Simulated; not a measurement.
# Simulated XPS, UPS and emission spectra of Tl, part 4 of 4

Wanted: projected DOS of Tl, weighted into photoemission and X-ray emission spectra, at several levels of theory.

DFT, PBE, plane-wave PAW, default files, scalar-relativistic (the session's first sound run).

So far. Step 2 (The base run): At the Fermi level the DOS is 2.27 states/eV a cell, and on the broadened curves Tl 6p holds 79 % of the total there.

In doubt: too few empty bands were carried (step 8), so the values of those runs are not to be relied on.

## Step 7: A coarser DOS mesh

This step: DFT, PBE, plane-wave PAW, default files, scalar-relativistic.

A coarser mesh is cheaper; this run shows what it does to the DOS.

Contents of input.yaml:

```yaml
crystal:
  lattice:
    - [3.5086375776, 0.0, 0.0]
    - [-1.7543187888, 3.0385692748, 0.0]
    - [0.0, 0.0, 11.26560463]
  atoms:
    - { symbol: Tl, position: [0.6666666667, 0.3333333333, 0.75] }
    - { symbol: Tl, position: [0.0, 0.0, 0.5] }
    - { symbol: Tl, position: [0.3333333333, 0.6666666667, 0.25] }
    - { symbol: Tl, position: [0.0, 0.0, 0.0] }
kpoints:
  mp_grid: { grid: [12, 12, 4] }
scf:
  occupations: { method: fermi_dirac, width: 0.05 }
  n_extra_bands: 12
hamiltonian:
  xc: pbe
  pseudopotentials: { kind: paw }
output:
  forces: true
  stress: true
  dos:
    projected: true
    de: 0.05
    e_range: [-28, 12]
    nscf_kmesh: { grid: [6, 6, 2] }
```

Launch:

```console
dft run input.yaml --threads 2 --pin off --max-ram 4096MiB --backend cpu --events-out ev --progress --plain --runs-dir out
```

Numbers of over 12 decimals in the logs are rounded to 6 here.

The program printed:

```text
[...]
Crystal: 4 atoms, lattice volume = 120.105 Å³
Basis set: ecut = 420 eV, 2359 PW (Γ), exchange–correlation on 48×48×160 points (8 copies of the dense FFT grid, shifted against one another)
Bands: 38, of which v1, the nominal top of the filled ones, is band 26 counted from 1 (25 counted from 0)
Symmetry: 24 space group operations
[...]
k-points: 57 of 576
[...]
SCF iter   1: F=—  HF=-45776.522696 eV  |F-HF|=—  |Δ(HF+E_count)|=         —  Δρ=7.72e-4  dr2=1.41e-3  ethr=1.77e-3  ⟨swp⟩=6.1  Hψ=9329  notcnv=0  defer=86
[...]
SCF iter   6: F=-45776.518543 eV  HF=-45776.518543 eV  |F-HF|=2.95e-9  |Δ(HF+E_count)|=   1.32e-9  Δρ=2.59e-6  dr2=8.69e-9  ethr=1.92e-10  ⟨swp⟩=9.3  Hψ=9289  notcnv=0
SCF 1 converged in 6 iterations: F = -45776.518543 eV  dr2 = 8.69e-9
[...]
SCF converged after 6 iterations
Free energy (F): -45776.518543 eV
[...]
Internal energy: -45776.495632 eV  (E = F + TS)
E sigma→0 (E₀):  -45776.507088 eV
Entropy (-TS):   -0.022910 eV (-5.728 meV/atom)
Fermi energy:    9.733921 eV
[...]
--- Stress (GPa, compression-positive) ---
        1.074389       0.000000       0.000000
       -0.000000       1.074389       0.000000
        0.000000       0.000000       1.276328
  P = ⅓ Tr σ = 1.1417 GPa (11.417 kbar)
--- Band table (eV; the first three rows and the last of 57) ---
  k-point 0: bands = [... 22 lower, 1.3785, 4.5661, 7.0718, 12.8609, 12.8734, 17.4326, 17.4326, 18.3582, ... 8 higher]
  k-point 1: bands = [... 22 lower, 2.1378, 4.0064, 7.7956, 10.9704, 14.8911, 17.4996, 17.4996, 17.9935, ... 8 higher]
  k-point 2: bands = [... 22 lower, 3.0469, 3.0469, 9.2466, 9.2466, 16.9809, 16.9809, 17.6935, 17.6935, ... 8 higher]
  k-point 56: bands = [... 22 lower, 5.3561, 5.3561, 8.6807, 8.6807, 9.8203, 9.8203, 10.6162, 10.6162, ... 8 higher]
```

Run time: 5.9 s. Hardware: 2 threads of Arm Neoverse V2, shared host; peak memory 0.47 GiB; 12 s of CPU time.

This step gave:

```yaml
free_energy: -45776.5185 eV
energy_at_zero_smearing: -45776.5071 eV
fermi_energy: 9.734 eV
pressure: 1.142 GPa
share_of_occupied_states_in_no_projected_shell: 0.0014 of the occupied states in the window
dos_at_the_fermi_level: 3.226 states/eV/cell
```

The DOS has structure finer than the step of the table below, so its rows give means over 1 eV, whole bins alone (the curve runs from -13.3 to 7.47 eV). Peaks (eV: height): total -11.5: 64.7, -11.2: 66.2; Tl 5d -11.5: 64.2, -11.2: 65.7; Tl 6p -1.2: 3.19, 0.0: 2.52, 4.5: 2.73, 6.6: 3.13; Tl 6s -11.6: 0.396, -4.1: 2.43, 0.1: 0.659.

DOS against E, zero at the Fermi level; means over each step; values in states/eV/cell:

```
E (eV)   total    Tl 5d    Tl 6p    Tl 6s
   -12    15.2     15.0   0.0988   0.0795
   -11    24.8     24.7    0.121   0.0314
   -10  0.0102        0  0.00128  0.00883
    -9   0.471  0.00404    0.159    0.307
    -8   0.860   0.0162    0.360    0.482
    -7    1.18   0.0292    0.470    0.678
    -6    1.96   0.0541    0.616     1.29
    -5    2.09   0.0465    0.443     1.59
    -4    1.43   0.0195    0.164     1.24
    -3  6.2e-4        0   6.1e-4   7.5e-6
    -2   0.380  0.00290    0.339   0.0341
    -1    2.32   0.0287     2.00    0.266
     0    2.33   0.0234     1.81    0.463
     1    1.65   0.0158     1.26    0.343
     2    2.29   0.0233     1.90    0.298
     3    2.46   0.0202     2.03    0.294
     4    2.45   0.0156     2.11    0.169
     5    2.84   0.0143     2.43    0.149
     6    2.58  0.00870     2.19    0.109
```

Side by side:

```
                               quantity  this run  base run  difference
DOS at the Fermi level (states/eV/cell)    3.2262    2.2747       0.951
```

## Step 8: Another try

In this try the input is made faulty on purpose, to show what that does.

This step: DFT, PBE, plane-wave PAW, default files, scalar-relativistic; changed: scf.occupations = {"method": "fermi_dirac", "width": 5.0}, scf.max_iter = 80.

Edit input.yaml of step 7 so:

```diff
@@ -13,4 +13,5 @@
 scf:
-  occupations: { method: fermi_dirac, width: 0.05 }
+  occupations: { method: fermi_dirac, width: 5.0 }
   n_extra_bands: 12
+  max_iter: 80
 hamiltonian:
@@ -25,2 +26,2 @@
     e_range: [-28, 12]
-    nscf_kmesh: { grid: [6, 6, 2] }
+    nscf_kmesh: { grid: [18, 18, 6] }
```

The program printed:

```text
[...]
Crystal: 4 atoms, lattice volume = 120.105 Å³
Basis set: ecut = 420 eV, 2359 PW (Γ), exchange–correlation on 48×48×160 points (8 copies of the dense FFT grid, shifted against one another)
Bands: 38, of which v1, the nominal top of the filled ones, is band 26 counted from 1 (25 counted from 0)
Symmetry: 24 space group operations
[...]
k-points: 57 of 576
[...]
SCF iter   1: F=—  HF=-45858.650444 eV  |F-HF|=—  |Δ(HF+E_count)|=         —  Δρ=7.14e-2  dr2=8.56e0  ethr=1.77e-3  ⟨swp⟩=6.9  Hψ=8806  notcnv=0
[...]
SCF iter   9: F=-45855.670017 eV  HF=-45855.670017 eV  |F-HF|=1.51e-9  |Δ(HF+E_count)|=   1.94e-8  Δρ=2.82e-6  dr2=9.78e-9  ethr=1.92e-10  ⟨swp⟩=3.8  Hψ=6990  notcnv=0
WARN: the bands leave out some 4.174e-1 electrons a cell, over the threshold 1e-3 (by scf.eigensolver.empty_state_threshold): the first level above them, at 18.2006 eV, would hold 2.882e-1 of 2 at k-index 19, k = (0.0000, -0.5000, 0.2500) — raise scf.n_extra_bands (try 248 bands in all)
SCF 1 converged in 9 iterations: F = -45855.670017 eV  dr2 = 9.78e-9
[...]
SCF converged after 9 iterations
Free energy (F): -45855.670017 eV
[...]
Internal energy: -45703.812404 eV  (E = F + TS)
E sigma→0 (E₀):  -45779.741210 eV
Entropy (-TS):   -151.857613 eV (-37964.403 meV/atom)
Fermi energy:    9.292579 eV
[...]
--- Stress (GPa, compression-positive) ---
       33.758810       0.000000       0.000000
       -0.000000      33.758810       0.000000
        0.000000       0.000000      33.897138
  P = ⅓ Tr σ = 33.8049 GPa (338.049 kbar)
--- Band table (eV; the first three rows and the last of 57) ---
  k-point 0: bands = [... 22 lower, 0.9107, 3.8220, 6.9083, 12.4416, 12.4445, 16.9375, 16.9375, 17.8400, ... 8 higher]
  k-point 1: bands = [... 22 lower, 1.6357, 3.3590, 7.5370, 10.5766, 14.4445, 17.0029, 17.0029, 17.4873, ... 8 higher]
  k-point 2: bands = [... 22 lower, 2.4907, 2.4907, 8.9008, 8.9008, 16.5135, 16.5135, 17.1926, 17.1926, ... 8 higher]
  k-point 56: bands = [... 22 lower, 4.6210, 4.6210, 8.4656, 8.4656, 9.4674, 9.4674, 10.3096, 10.3096, ... 8 higher]
```

It took 16 s on 2 threads; peak memory 0.53 GiB.

Residual by cycle:

cycle, log10 residual and a bar from the least value:
```
        1        0.9 ##############################
        2        0.2 ############################
        3       -1.1 #######################
        4       -2.5 ##################
        5       -3.4 ###############
        6       -4.7 ###########
        7       -5.8 ########
        8       -6.9 ####
        9       -8.0
```

The run finished. A setting was moved off its sound value on purpose, so it serves as a test and not as the result.

The fault put into the input: a smearing of electronvolts (scf.occupations = {"method": "fermi_dirac", "width": 5.0}).

Side by side:

```
                                                                             quantity   this run  sound run  difference
                                                                     free energy (eV)  -45855.67  -45776.52       -79.2
                                                         energy at zero smearing (eV)  -45779.74  -45776.51       -3.23
                                                                smearing term TS (eV)     151.86   0.022910         152
                                                                    Fermi energy (eV)     9.2926     9.7339      -0.441
                                                               gap by band count (eV)    -4.0936    -4.2775       0.184
                                                                       pressure (GPa)     33.805     1.1417        32.7
share of occupied states in no projected shell (of the occupied states in the window)     0.0011     0.0013     -2.0e-4
                                              DOS at the Fermi level (states/eV/cell)     2.6617     2.2747       0.387
```

One result that differs is the pressure, 33.8 GPa against 1.14 GPa.

## Step 9: Another try

In this try the input is made faulty on purpose, to show what that does.

This step: DFT, PBE, plane-wave PAW, default files, scalar-relativistic; changed: crystal.atoms[0].spin = 2.0, scf.max_iter = 80.

input.yaml, the sections that differ from step 8:

```yaml
crystal:
  lattice:
    - [3.5086375776, 0.0, 0.0]
    - [-1.7543187888, 3.0385692748, 0.0]
    - [0.0, 0.0, 11.26560463]
  atoms:
    - { symbol: Tl, position: [0.6666666667, 0.3333333333, 0.75], spin: 2.0 }
    - { symbol: Tl, position: [0.0, 0.0, 0.5] }
    - { symbol: Tl, position: [0.3333333333, 0.6666666667, 0.25] }
    - { symbol: Tl, position: [0.0, 0.0, 0.0] }
scf:
  occupations: { method: fermi_dirac, width: 0.05 }
  n_extra_bands: 12
  max_iter: 80
# kpoints, hamiltonian, output: as in step 8
```

The program printed:

```text
Error: inconsistent input (magnetization.spin_polarized): false but per-atom `spin:`, `per_species`, `initial_magnetization`, `magnetic_field`, or `spin_locking` is set
```

It took 0.02 s on 2 threads; peak memory 0.031 GiB.

The input was rejected at the start.

The program's message: “Error: inconsistent input (magnetization.spin_polarized): false but per-atom `spin:`, `per_species`, `initial_magnetization`, `magnetic_field`, or `spin_locking` is set”

The change that led to it: crystal.atoms[0].spin = 2.0.

## Step 10: Outcome

| Quantity | Value |
| --- | --- |
| least gap on the mesh and the path | under 0.05 eV or none |
| strongest listed peak within 13 eV of the zero, at 1486.7 eV | 11.3 eV binding, mostly Tl 5d |
| strongest listed peak within 13 eV of the zero, at 21.2 eV | 0.3 eV binding, mostly Tl 6p |
| Tl 5d centre of the filled part | -11.34 eV (10.0 states an atom) |
| PBE (21 s on 2 threads) | no clear gap, highest Al Kα peak within 13 eV at 11.3 eV (Tl 5d) |
| spin–orbit (4.7 min on 2 threads) | no clear gap, highest Al Kα peak within 13 eV at 10.2 eV (Tl 5d) |
| RPBE (21 s on 2 threads) | no clear gap, highest Al Kα peak within 13 eV at 11.4 eV (Tl 5d) |
| PBEsol (20 s on 2 threads) | no clear gap, highest Al Kα peak within 13 eV at 11.4 eV (Tl 5d) |
| all-electron datasets (42 s on 2 threads) | no clear gap, highest Al Kα peak within 13 eV at 11.4 eV (Tl 5d) |
| coarse-dos (5.9 s on 2 threads) | no clear gap, highest Al Kα peak within 13 eV at 11.4 eV (Tl 5d) |

In words: Tl is without a gap at the base level, and its valence spectrum changes with photon energy as the shells' cross sections do. At 21.2 eV the valence spectrum has its highest listed peaks within 9.65 eV at 0.3 eV (Tl 6p), 4.2 eV (Tl 6s) and 5.3 eV (Tl 6s). At 1486.7 eV the valence spectrum has its highest listed peak within 12.9 eV at 11.3 eV (Tl 5d). The shell named is the one with most of the intensity, cross sections included, not always the one with most states there. At 21.2 eV the area is led by Tl 6p (69 %), at 9251.7 eV by Tl 5d (92 %), a shell that the model's window at 21.2 eV leaves out. These are Kohn–Sham levels; self-energy shifts and satellites are missing. Semilocal functionals underbind filled localised shells, so the Tl 5d peak should lie deeper in a measurement, and spin–orbit coupling splits d and f lines of heavy atoms. Each run has its own recipe for the spectra (widths, photon energies, in some runs the light), so peak heights and places can differ between runs for that reason too. The structure comes from a computed Materials Project entry, not from a measurement.

[Logs are printed without paths, hosts, clocks, repeated set-up lines and the standing remarks that a program may print on its own settings, such as how far it seeks lower states.]

[Hosts, paths, dates, database ids (printed as entryN), source tags and the programs' standing remarks are cut or masked in the printed files.]

[Maps of the electrostatic potential energy from the program leave out the sawtooth potential of an applied field or a dipole correction, so their vacuum need not be flat; work functions include it.]

[Peak lists hold at most the 14 tallest peaks of each spectrum; further lines can be left out.]
